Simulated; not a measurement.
# The vacancy V_S in MgS (Fm-3m) at charge +2

How does the lattice of MgS (Fm-3m) respond to V_S at charge +2, and which states lie at the filling edge? The model is a cell of 54 host atoms with 1 S taken out.

Main program and level: unnamed code; plane-wave PAW DFT, PBEsol; relaxation and single points of a defect supercell at fixed charge in a uniform background.

## 1. Starting point

The cell holds 53 atoms: 27 Mg and 26 S. Its edges and angles: a = 10.992 Å, b = 10.992 Å, c = 10.992 Å, α = 60.0°, β = 60.0°, γ = 60.0°. It derives from MgS (space group Fm-3m). Nearest the centre at fractional (0.500, 0.500, 0.500): Mg50 at 2.59 Å, Mg46 at 2.59 Å, Mg34 at 2.59 Å, Mg28 at 2.59 Å, Mg32 at 2.59 Å, Mg44 at 2.59 Å, S26 at 3.66 Å, S24 at 3.66 Å. The cell carries charge +2.

Screening for the image-charge correction: ε∞ = 5.53, ε0 = 14.81, from a response run on this crystal (DFPT, PBEsol) at that run's own cell.

The cell's shortest repeat is 11.0 Å.

## 2. Geometry, PBEsol

Random displacements of about 0.05 Å break the site symmetry at the start, so that the relaxation can reach a distorted minimum if there is one. Forces are taken at one point at (¼, ¼, ¼). The cell holds 2 electrons fewer than the neutral one, with a uniform background that keeps it neutral on the whole.

Contents of qp2.relax/input.yaml:

```yaml
crystal:
  lattice:
    - [0.0, 7.77285385, 7.77285385]
    - [7.77285385, 0.0, 7.77285385]
    - [7.77285385, 7.77285385, 0.0]
  atoms:
    - { symbol: Mg, position: [0.0, 0.0, 0.0] }
    - { symbol: S, position: [0.16666667, 0.16666667, 0.16666667] }
    - { symbol: Mg, position: [0.0, 0.0, 0.33333333] }
    - { symbol: S, position: [0.16666667, 0.16666667, 0.5] }
    - { symbol: Mg, position: [0.0, 0.0, 0.66666667] }
    - { symbol: S, position: [0.16666667, 0.16666667, 0.83333333] }
    - { symbol: Mg, position: [0.0, 0.33333333, 0.0] }
    - { symbol: S, position: [0.16666667, 0.5, 0.16666667] }
    - { symbol: Mg, position: [0.0, 0.33333333, 0.33333333] }
    - { symbol: S, position: [0.16666667, 0.5, 0.5] }
    - { symbol: Mg, position: [0.0, 0.33333333, 0.66666667] }
    - { symbol: S, position: [0.16666667, 0.5, 0.83333333] }
    - { symbol: Mg, position: [0.0, 0.66666667, 0.0] }
    - { symbol: S, position: [0.16666667, 0.83333333, 0.16666667] }
    - { symbol: Mg, position: [0.0, 0.66666667, 0.33333333] }
    - { symbol: S, position: [0.16666667, 0.83333333, 0.5] }
    - { symbol: Mg, position: [0.0, 0.66666667, 0.66666667] }
    - { symbol: S, position: [0.16666667, 0.83333333, 0.83333333] }
    - { symbol: Mg, position: [0.33333333, 0.0, 0.0] }
    - { symbol: S, position: [0.5, 0.16666667, 0.16666667] }
    - { symbol: Mg, position: [0.33333333, 0.0, 0.33333333] }
    - { symbol: S, position: [0.5, 0.16666667, 0.5] }
    - { symbol: Mg, position: [0.33333333, 0.0, 0.66666667] }
    - { symbol: S, position: [0.5, 0.16666667, 0.83333333] }
    - { symbol: Mg, position: [0.33333333, 0.33333333, 0.0] }
    - { symbol: S, position: [0.5, 0.5, 0.16666667] }
    - { symbol: Mg, position: [0.33333333, 0.33333333, 0.33333333] }
    - { symbol: Mg, position: [0.33333333, 0.33333333, 0.66666667] }
    - { symbol: S, position: [0.5, 0.5, 0.83333333] }
    - { symbol: Mg, position: [0.33333333, 0.66666667, 0.0] }
    - { symbol: S, position: [0.5, 0.83333333, 0.16666667] }
    - { symbol: Mg, position: [0.33333333, 0.66666667, 0.33333333] }
    - { symbol: S, position: [0.5, 0.83333333, 0.5] }
    - { symbol: Mg, position: [0.33333333, 0.66666667, 0.66666667] }
    - { symbol: S, position: [0.5, 0.83333333, 0.83333333] }
    - { symbol: Mg, position: [0.66666667, 0.0, 0.0] }
    - { symbol: S, position: [0.83333333, 0.16666667, 0.16666667] }
    - { symbol: Mg, position: [0.66666667, 0.0, 0.33333333] }
    - { symbol: S, position: [0.83333333, 0.16666667, 0.5] }
    - { symbol: Mg, position: [0.66666667, 0.0, 0.66666667] }
    - { symbol: S, position: [0.83333333, 0.16666667, 0.83333333] }
    - { symbol: Mg, position: [0.66666667, 0.33333333, 0.0] }
    - { symbol: S, position: [0.83333333, 0.5, 0.16666667] }
    - { symbol: Mg, position: [0.66666667, 0.33333333, 0.33333333] }
    - { symbol: S, position: [0.83333333, 0.5, 0.5] }
    - { symbol: Mg, position: [0.66666667, 0.33333333, 0.66666667] }
    - { symbol: S, position: [0.83333333, 0.5, 0.83333333] }
    - { symbol: Mg, position: [0.66666667, 0.66666667, 0.0] }
    - { symbol: S, position: [0.83333333, 0.83333333, 0.16666667] }
    - { symbol: Mg, position: [0.66666667, 0.66666667, 0.33333333] }
    - { symbol: S, position: [0.83333333, 0.83333333, 0.5] }
    - { symbol: Mg, position: [0.66666667, 0.66666667, 0.66666667] }
    - { symbol: S, position: [0.83333333, 0.83333333, 0.83333333] }
  host:
    repeats: [3, 3, 3]
    atoms:
      - { symbol: Mg, position: [0.0, 0.0, 0.0] }
      - { symbol: S, position: [0.5, 0.5, 0.5] }
total_charge: 2
basis:
  ecutwfc: 420
  xc_grid: 2
hamiltonian:
  xc: pbesol
kpoints:
  mp_grid: { grid: [1, 1, 1], shift: [0.25, 0.25, 0.25] }
scf:
  occupations: { method: fixed }
  max_iter: 100
output:
  forces: true
  charged_corrections:
    epsilon: 5.53
    static_epsilon: 14.81
    defect_position: [0.5, 0.5, 0.5]
relax:
  f_tol: 0.02
  max_steps: 80
  random_displacement: { amplitude: 0.05, seed: 745 }
checkpoint:
  write: "../qp2.relax.run"
  compress: false
  write_wavefunctions: true
  write_every: 100000
```

Started as:

```sh
dft run input.yaml --threads 4 --pin off --max-ram 7536MiB --backend cpu --events-out ev --progress --plain --runs-dir out
```

Numbers of over 12 decimals in the logs are rounded to 6 here.

Log:

```text
[... repeated set-up lines and file paths are left out, and long positions are rounded to six places ...]
Engine: dft, aarch64-unknown-linux-gnu
Pseudopotentials: kind: paw
Pseudopotential: Mg, paw, valence charge 10, recommended cutoff 420 eV (normal), Mg.paw
Pseudopotential: S, paw, valence charge 6, recommended cutoff 420 eV (normal), S.paw
Functional definition: PBEsol
  exchange = pbesol_x
  correlation = pbesol_c
Crystal: 53 atoms, lattice volume = 939.229 Å³
Basis set: ecut = 420 eV, 18197 PW (Γ), exchange–correlation on 150×150×150 points (8 copies of the dense FFT grid, shifted against one another)
Bands: 265, of which v1, the nominal top of the filled ones, is band 212 counted from 1 (211 counted from 0)
Symmetry: 1 space group operations
k-points: 1
Non-local potential: Mg, projectors of the file, l = 0: 3, l = 1: 2, l = 2: 1
Non-local potential: S, projectors of the file, l = 0: 2, l = 1: 2, l = 2: 2
PAW form: soft (Blöchl's): semilocal exchange-correlation on the pseudo side does not see the compensation charge
PAW frozen core: Mg, regenerated for the run's functional, and the local potential with it (the file was generated under x = pbe(κ = 0.804, μ = 0.219515), c = pbe(β = 0.066725))
PAW frozen core: S, regenerated for the run's functional, and the local potential with it (the file was generated under x = pbe(κ = 0.804, μ = 0.219515), c = pbe(β = 0.066725))
PAW one-centre angular grid: Mg, 110 points (default); XC on 64 Gauss nodes
PAW one-centre angular grid: S, 110 points (default); XC on 64 Gauss nodes
Initial density: superposition of atomic densities (neutral atoms scaled as one to the charged cell's electrons: chi_scale 0, normalization atom), corrected by the library's trained network
Initial wavefunctions: pseudopotential atomic-orbital guess
Functional: x = pbesol(κ = 0.804, μ = 0.123457), c = pbesol(β = 0.046)
SCF iter   1: F=—  HF=-74721.928421 eV  |F-HF|=—  |Δ(HF+E_count)|=         —  Δρ=1.11e-2  dr2=4.95e0  ethr=1.77e-3  ⟨swp⟩=7.0  Hψ=904  notcnv=0  defer=48
preconditioner: auto → Resta (q_TF=auto, 2.390 Å⁻¹)  ε∞=3.9  [insulator: Δε(μ)=1.679 eV  Ē_g=10.302 eV  n_scr=180 (ndim 8)  ℏωp=17.5 eV  f_vac=0.000  ε∞_Penn≈3.9]
SCF iter   2: F=—  HF=-74720.782524 eV  |F-HF|=—  |Δ(HF+E_count)|=    1.15e0  Δρ=6.40e-3  dr2=1.55e0  ethr=1.17e-3  ⟨swp⟩=4.0  Hψ=292  notcnv=0  defer=51
SCF iter   3: F=—  HF=-74720.230374 eV  |F-HF|=—  |Δ(HF+E_count)|=   5.52e-1  Δρ=1.66e-3  dr2=7.16e-2  ethr=3.66e-4  ⟨swp⟩=5.0  Hψ=304  notcnv=0  defer=51
SCF iter   4: F=—  HF=-74720.213061 eV  |F-HF|=—  |Δ(HF+E_count)|=   1.73e-2  Δρ=4.73e-4  dr2=3.54e-3  ethr=1.69e-5  ⟨swp⟩=3.0  Hψ=369  notcnv=0  defer=51
SCF iter   5: F=—  HF=-74720.212892 eV  |F-HF|=—  |Δ(HF+E_count)|=   1.68e-4  Δρ=1.24e-4  dr2=2.62e-4  ethr=8.36e-7  ⟨swp⟩=2.0  Hψ=374  notcnv=0  defer=51
SCF iter   6: F=—  HF=-74720.212931 eV  |F-HF|=—  |Δ(HF+E_count)|=   3.83e-5  Δρ=3.43e-5  dr2=2.22e-5  ethr=6.18e-8  ⟨swp⟩=2.0  Hψ=405  notcnv=0  defer=51
SCF iter   7: F=-74720.212935 eV  HF=-74720.212936 eV  |F-HF|=9.61e-7  |Δ(HF+E_count)|=   5.40e-6  Δρ=8.24e-6  dr2=1.62e-6  ethr=2.36e-9  ⟨swp⟩=4.0  Hψ=752  notcnv=0
SCF 1 converged in 7 iterations: F = -74720.212935 eV  dr2 = 1.62e-6
  greatest PAW one-centre occupation: 1.000 electrons in one spin orbital (limit 2), on the Mg atom at site 16 (counted from 0), in its partial waves of l = 0
relax step   1: F+E_penalty+E_count = -74720.21293521 eV  Δ(F+E_penalty+E_count) = +0.000e0 eV  max|allowed force component| = 1.611e0 eV/Å  Δτ_max = 0.0000 Å  (7 SCF iters, dr2 threshold 1.00e-5 eV, accepted)
[... the SCF cycles and remarks between the steps are left out from here to the last step ...]
relax step   2: F+E_penalty+E_count = -74721.66767892 eV  Δ(F+E_penalty+E_count) = -1.455e0 eV  max|allowed force component| = 4.289e-1 eV/Å  Δτ_max = 0.1949 Å  (5 SCF iters, dr2 threshold 1.00e-4 eV, accepted)
relax step   3: F+E_penalty+E_count = -74721.92353540 eV  Δ(F+E_penalty+E_count) = -2.559e-1 eV  max|allowed force component| = 8.931e-2 eV/Å  Δτ_max = 0.0995 Å  (6 SCF iters, dr2 threshold 1.15e-5 eV, accepted)
relax step   4: F+E_penalty+E_count = -74721.88739408 eV  Δ(F+E_penalty+E_count) = +3.614e-2 eV  max|allowed force component| = 1.481e-1 eV/Å  Δτ_max = 0.0556 Å  (6 SCF iters, dr2 threshold 4.98e-7 eV, rejected (line search))
SCF iter   1: F=—  HF=-74721.933860 eV  |F-HF|=—  |Δ(HF+E_count)|=         —  Δρ=2.00e-3  dr2=3.35e-2  ethr=1.02e-4  ⟨swp⟩=5.0  Hψ=490  notcnv=0  defer=49
SCF iter   2: F=—  HF=-74721.929549 eV  |F-HF|=—  |Δ(HF+E_count)|=   4.31e-3  Δρ=1.11e-3  dr2=9.24e-3  ethr=7.91e-6  ⟨swp⟩=2.0  Hψ=285  notcnv=0  defer=51
SCF iter   3: F=—  HF=-74721.928739 eV  |F-HF|=—  |Δ(HF+E_count)|=   8.11e-4  Δρ=1.42e-4  dr2=1.92e-4  ethr=2.18e-6  ⟨swp⟩=2.0  Hψ=395  notcnv=0  defer=51
SCF iter   4: F=—  HF=-74721.928763 eV  |F-HF|=—  |Δ(HF+E_count)|=   2.47e-5  Δρ=3.13e-5  dr2=1.42e-5  ethr=4.53e-8  ⟨swp⟩=2.0  Hψ=284  notcnv=0  defer=46
SCF iter   5: F=—  HF=-74721.928368 eV  |F-HF|=—  |Δ(HF+E_count)|=   3.96e-4  Δρ=8.27e-6  dr2=1.00e-6  ethr=3.34e-9  ⟨swp⟩=2.0  Hψ=394  notcnv=0  defer=46
SCF iter   6: F=—  HF=-74721.928368 eV  |F-HF|=—  |Δ(HF+E_count)|=   7.29e-7  Δρ=2.44e-6  dr2=1.06e-7  ethr=2.36e-11  ⟨swp⟩=4.0  Hψ=878  notcnv=0
SCF iter   7: F=-74721.928368 eV  HF=-74721.928368 eV  |F-HF|=6.58e-9  |Δ(HF+E_count)|=   1.11e-7  Δρ=7.81e-7  dr2=1.27e-8  ethr=2.36e-11  ⟨swp⟩=4.0  Hψ=756  notcnv=0
SCF 5 converged in 7 iterations: F = -74721.928368 eV  dr2 = 1.27e-8
relax step   5: F+E_penalty+E_count = -74721.92836844 eV  Δ(F+E_penalty+E_count) = -4.833e-3 eV  max|allowed force component| = 7.373e-3 eV/Å  Δτ_max = 0.0136 Å  (7 SCF iters, accepted)
NSCF: frozen V_eff on 1 k-points
the band table was solved once a step of the walk had ended and its energy, with any forces and stress, was formed, with the checks that follow a solve (1124 applications of the Hamiltonian). They found nothing against the state; [...]
SCF converged after 7 iterations
Free energy (F): -74721.928368 eV
Harris-Foulkes:  -74721.928368 eV  (|F-HF|=6.58e-9)
Internal energy: -74721.928368 eV  (E = F + TS)
E sigma→0 (E₀):  -74721.928368 eV
Fermi energy:    6.229618 eV
--- Per-component energies (eV) ---
  E_band       = -8953.293000
  E_kinetic    = 4880.009092
  E_local      = -45635.343812  (includes V_loc(G=0)·N_el)
  E_nonlocal   = 3322.372680
  E_hartree    = 16329.745692
  E_xc         = -3300.517662
  E_vxc        = -3312.215581  (∫ρ·V_xc dr)
  E_paw        = -22789.947324  (= ΣΔE_a)
  E_vpaw       = -867.609371  (= ΣTr[D̂ρ^β])
  E_aug_tail   = -0.000042  (compensation charges beyond the density's cutoff)
  E_ewald      = -27531.446956
  E_core_change = 3.199963  (= ΣΔE_core)
  E_smearing   = -0.000000  (= −TS)
  E_closure    = -0.000000  (closes the sum)
  E_deformation_potential = 26.832936  (in the stress; not in F)
  Σ components = -74721.928368   (vs F -74721.928368, Δ=0.00e0)
--- Forces (eV/Å), atoms counted from 1 ---
  atom   1  Mg     0.00101090    -0.00140677    -0.00050657
  atom   2  S      0.00022079     0.00036896     0.00084700
  [... 23 atoms left out ...]
  atom  26  S      0.00271787     0.00003747    -0.00242855
  [... 1 atom left out ...]
  atom  28  Mg     0.00072157     0.00166183    -0.00637846
  [... 3 atoms left out ...]
  atom  32  Mg     0.00090094    -0.00706011     0.00218944
  [... 1 atom left out ...]
  atom  34  Mg     0.00669670    -0.00158150    -0.00181773
  [... 4 atoms left out ...]
  atom  39  S      0.00027703    -0.00083451    -0.00073517
  [... 3 atoms left out ...]
  atom  43  S     -0.00156314    -0.00126578     0.00127742
  atom  44  Mg    -0.00737307     0.00124453     0.00156011
  atom  45  S      0.00378644    -0.00189842    -0.00078749
  atom  46  Mg    -0.00068016     0.00642411    -0.00253961
  [... 3 atoms left out ...]
  atom  50  Mg    -0.00237374    -0.00180361     0.00687917
  [... 3 atoms left out ...]
  max |Σ_I F_I| component: 1.17e-5 eV/Å
--- Charged-cell corrections in eV (Makov–Payne, q = +2.000 e, ε = 14.810) ---
  F (periodic)     = -74721.928368  (uncorrected; the corrections below are reported, never added to it)
  E_corr1          = +0.573512  (monopole, q²α_M/2εL)
  F Makov-Payne    = -74721.354856  (F + E_corr1; no measured alignment; for a localised charge, not one spread in a band: unchecked)
  no potential alignment in this run, which stands beside a crystal: run the host's input off dft write-host-input, and read the two finished runs by dft place-levels (neither reads a slab, a wire or a sheet, whose cell leaves a vacuum)
--- Band table (eV) ---
  k-point 0: bands = ["-68.0930", "-68.0929", "-68.0915", "-68.0912", [... 257 left out ...] "13.5739", "13.5743", "13.6828", "13.6842"]
--- Relaxed structure (5 steps of the walk, 4 accepted, 0 SCFs on fresh bases) ---
  F+E_penalty+E_count = -74721.92836844 eV   max|allowed force component| = 7.373e-3 eV/Å
  atoms:
    - { symbol: Mg, position: [-0.000111, -0.000213, -0.000253] }
    - { symbol: S, position: [0.166049, 0.165971, 0.165962] }
    [... 23 atoms left out ...]
    - { symbol: S, position: [0.500031, 0.499949, 0.173256] }
    [... 1 atom left out ...]
    - { symbol: Mg, position: [0.317186, 0.317206, 0.682511] }
    [... 3 atoms left out ...]
    - { symbol: Mg, position: [0.317292, 0.682520, 0.317128] }
    [... 1 atom left out ...]
    - { symbol: Mg, position: [0.317156, 0.682373, 0.682368] }
    [... 4 atoms left out ...]
    - { symbol: S, position: [0.827216, 0.172453, 0.499780] }
    [... 3 atoms left out ...]
    - { symbol: S, position: [0.827048, 0.499789, 0.172626] }
    - { symbol: Mg, position: [0.682578, 0.317160, 0.317218] }
    - { symbol: S, position: [0.826401, 0.499622, 0.499618] }
    - { symbol: Mg, position: [0.682498, 0.317085, 0.682333] }
    [... 3 atoms left out ...]
    - { symbol: Mg, position: [0.682473, 0.682458, 0.317029] }
    [... 3 atoms left out ...]
```

Run time: 42 s. Hardware: 4 threads of Arm Neoverse V2, shared host; peak memory 1.6 GiB; 2.6 min of CPU time.

Step by step:

```csv
step,energy less that of the first step (eV),largest force component (eV/Å)
1,0.0000,1.6110
2,-1.4547,0.4289
3,-1.7106,0.0893
4,-1.6745,0.1481
5,-1.7154,0.0074
```

Relaxation step 4 was tried and not accepted.

The atoms that moved most (Å, from the sites as typed, ahead of the random displacement, the mean shift of all atoms taken out):

```csv
atom,dx,dy,dz,length
Mg50,-0.001,-0.001,0.248,0.248
Mg28,0.001,0.001,-0.248,0.248
Mg46,-0.001,0.248,-0.001,0.248
Mg32,0.001,-0.248,0.001,0.248
Mg34,0.248,-0.001,-0.001,0.248
Mg44,-0.248,0.001,0.001,0.248
S26,0.054,0.054,0.002,0.077
S22,0.054,0.003,0.054,0.077
```

The largest force component ends at 0.0074 eV/Å, within the tolerance of 0.02 eV/Å. The energy fell by 1.72 eV, counted from the randomly displaced start.

Neighbours of the ideal centre at the end:

```csv
atom,distance (Å)
Mg34,2.835
Mg46,2.836
Mg50,2.837
Mg32,2.842
Mg28,2.842
Mg44,2.842
S29,3.583
S33,3.584
S45,3.584
S22,3.592
S26,3.592
S10,3.592
S24,3.597
S43,3.597
S16,3.597
S12,3.598
```

[end of part 1 of 2]

[Logs are printed without paths, hosts, clocks, repeated set-up lines and the standing remarks that a program may print on its own settings, such as how far it seeks lower states.]

[Hosts, paths, dates, database ids (printed as entryN), source tags and the programs' standing remarks are cut or masked in the printed files.]

[A defect's name tells the site on which it was built; relaxed atoms can leave that site.]

[For some hosts the program warned that the k-mesh of the response run may be too coarse for force constants and the static dielectric constant; such warnings are not shown here.]
